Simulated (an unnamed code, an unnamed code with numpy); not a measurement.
# ZnS: electron conductivity mass against V/V0, fitted and tested on a withheld row

The database entry behind the starting cell differs from later determinations by our own check (about 0.1 % short), so it need not match the best structure at ambient conditions.

System: ZnS, 1 Zn and 1 S in the cell, space group F-43m. Cell as run: a = 3.812, b = 3.812, c = 3.812 Å, angles 60.0, 60.0, 60.0°, 2 atoms. From the study “ZnS: band edges against volume”.

Method: DFT r2SCAN, scalar-relativistic, plane waves, PAW; PAW set soft_1 (unnamed code). Settings shared by all rows: cutoff 500 eV, 6×6×6 k-mesh. A parabola through the 5 volumes nearest rest with the conduction minimum at Γ gives dE_g/dlnV = -4.60 eV at V/V0 = 1, and the pressures give a bulk modulus of 78 GPa there, so the gap moves by 59 meV/GPa. Semilocal functionals usually give gaps that are too small, and light masses that are too light along with them. Without spin–orbit coupling the valence top is threefold; the coupling would split off one band and change the heavy-hole masses.

Symmetry fixes shape and sites; hole masses are thermal values and scatter by a few per cent.

The table, with one value held back:

```csv
V/V0,electron conductivity mass (m_e)
0.88,0.213
0.91,0.208
0.94,0.203
0.96,?
0.98,0.196
1,0.193
1.02,0.190
1.04,0.187
1.06,0.184
```

Fit the rows given and predict the electron conductivity mass at V/V0 = 0.96.

**Law.** The mass of a Γ valley follows the gap, which moves smoothly with u = ln(V/V0), so a parabola in u serves. In symbols, m* = c0 + c1 u + c2 u², with electron conductivity mass in m_e.

**Fit.** Least squares on 8 rows gives c0 = 0.19308, c1 = -0.15658 and c2 = 0.0019224.

```csv
V/V0,computed,fit,computed − fit
0.88,0.213,0.2131,-0.0001
0.91,0.208,0.2079,0.0001
0.94,0.203,0.2028,0.0002
0.98,0.196,0.1962,-0.0002
1,0.193,0.1931,-0.0001
1.02,0.190,0.1900,0.0000
1.04,0.187,0.1869,0.0001
1.06,0.184,0.1840,0.0000
```

At V0 the mass is 0.193 mₑ and changes by -0.81 % for each per cent of volume.

**Prediction.** At V/V0 = 0.96 the law predicts 0.1995 m_e. The computed value is 0.200 m_e, within one unit of its last digit of the prediction. The row lies between fitted rows, so this is an interpolation. The miss is of the size of the rounding of the printed values.

Wall times in the study that this comes from, which may hold more runs than are used here (unnamed code, r2SCAN, ZnS, 2 atoms, k-mesh 6×6×6, cutoff 500 eV), all on 4 threads of Arm Neoverse V2, shared host:

| run | dense mesh | runs | wall time |
| --- | --- | --- | --- |
| SCF | – | 10 | 0.77 to 0.87 s each |
| cell relaxation | – | 2 | 1.6 to 2.7 s each |
| SCF, dense-mesh levels and bands, from a saved state | 14×14×14 | 9 | 2.6 to 2.9 s each |
| SCF and states at listed k-points, from a saved state | – | 9 | 2.2 to 3 s each |

Each time is that of one step. Some steps read the files of earlier runs, which need not all be listed here.

[Launcher and loader lines and one remark on files are left out of these logs.]

[Logs are printed without paths, hosts, clocks, repeated set-up lines and the standing remarks that a program may print on its own settings, such as how far it seeks lower states.]

[Hosts, paths, dates, database ids (printed as entryN), source tags and the programs' standing remarks are cut or masked in the printed files.]
